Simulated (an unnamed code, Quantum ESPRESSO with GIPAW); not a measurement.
# From a shielding tensor to span, skew and asymmetry: 19F in KPF6

A GIPAW calculation (PBEsol, plane-wave PAW, Quantum ESPRESSO with GIPAW in a patched development version; no macroscopic shape term) gives this shielding tensor, in ppm and Cartesian axes, for one F site of KPF6 (atom 3; bound to PK2; site symmetry 1):

```
    213.06       66.91      -75.62
     66.81      174.14      -57.82
    -74.56      -56.39      193.55
```

The cell is the R-3 form of a database entry, atoms relaxed, static and at 0 K.

**Task.** Find the isotropic shielding, the principal values, span and skew, and the reduced anisotropy and asymmetry.

1. The isotropic value is a third of the trace: (213.06 + 174.14 + 193.55) / 3 = 193.6 ppm.

2. Line positions depend to first order on the symmetric part alone, (σ + σᵀ)/2. The antisymmetric part, at most 0.7 ppm here, drops out. Less the isotropic value, the symmetric part is

```
     19.48       66.86      -75.09
     66.86      -19.44      -57.10
    -75.09      -57.10       -0.03
```

3. For this traceless matrix D, let p = tr(D²)/6 = 4583 and q = det(D)/2 = 309837. With φ = arccos(q / p^(3/2)) / 3 = 0.97°, the eigenvalues are 2√p cos(φ + 120°·m): 135.4, -65.7 and -69.7. So σ11 = 123.9, σ22 = 127.9 and σ33 = 329.0 ppm.

4. Span Ω = σ33 − σ11 = 205.1 ppm. Skew κ = 3(σ_iso − σ22)/Ω = 0.96.

5. In the Haeberlen order, zz is the value farthest from σ_iso (329.0), yy the nearest (127.9). The reduced anisotropy is σ_zz − σ_iso = 135.4 ppm and η = (σ_yy − σ_xx)/(σ_zz − σ_iso) = 0.03.

6. From the shielding alone, a static powder pattern of a rigid site is 205.1 ppm wide, with its peak 201.1 ppm from the most shielded edge; dipolar couplings among these abundant spins would blur it.

Wall times in the study that this comes from, which may hold more runs than are used here (PBEsol, KPF6, 8 atoms, k-mesh 3×3×3, cutoff 55 Ry), all on 4 MPI ranks of Arm Neoverse V1, shared host:

| program | run | wall time |
| --- | --- | --- |
| Quantum ESPRESSO's pw.x | SCF | 18 s |
| Quantum ESPRESSO's gipaw.x | NMR shieldings | 97 s |

Each time is that of one step. Some steps read the files of earlier runs, which need not all be listed here.

[Banner, clock, file and message-heading lines were taken out of the pw.x and gipaw.x logs.]

[Logs are printed without paths, hosts, clocks, repeated set-up lines and the standing remarks that a program may print on its own settings, such as how far it seeks lower states.]

[Hosts, paths, dates, database ids (printed as entryN), source tags and the programs' standing remarks are cut or masked in the printed files.]

[This study's Quantum ESPRESSO runs used a patched development version (8.0dev).]
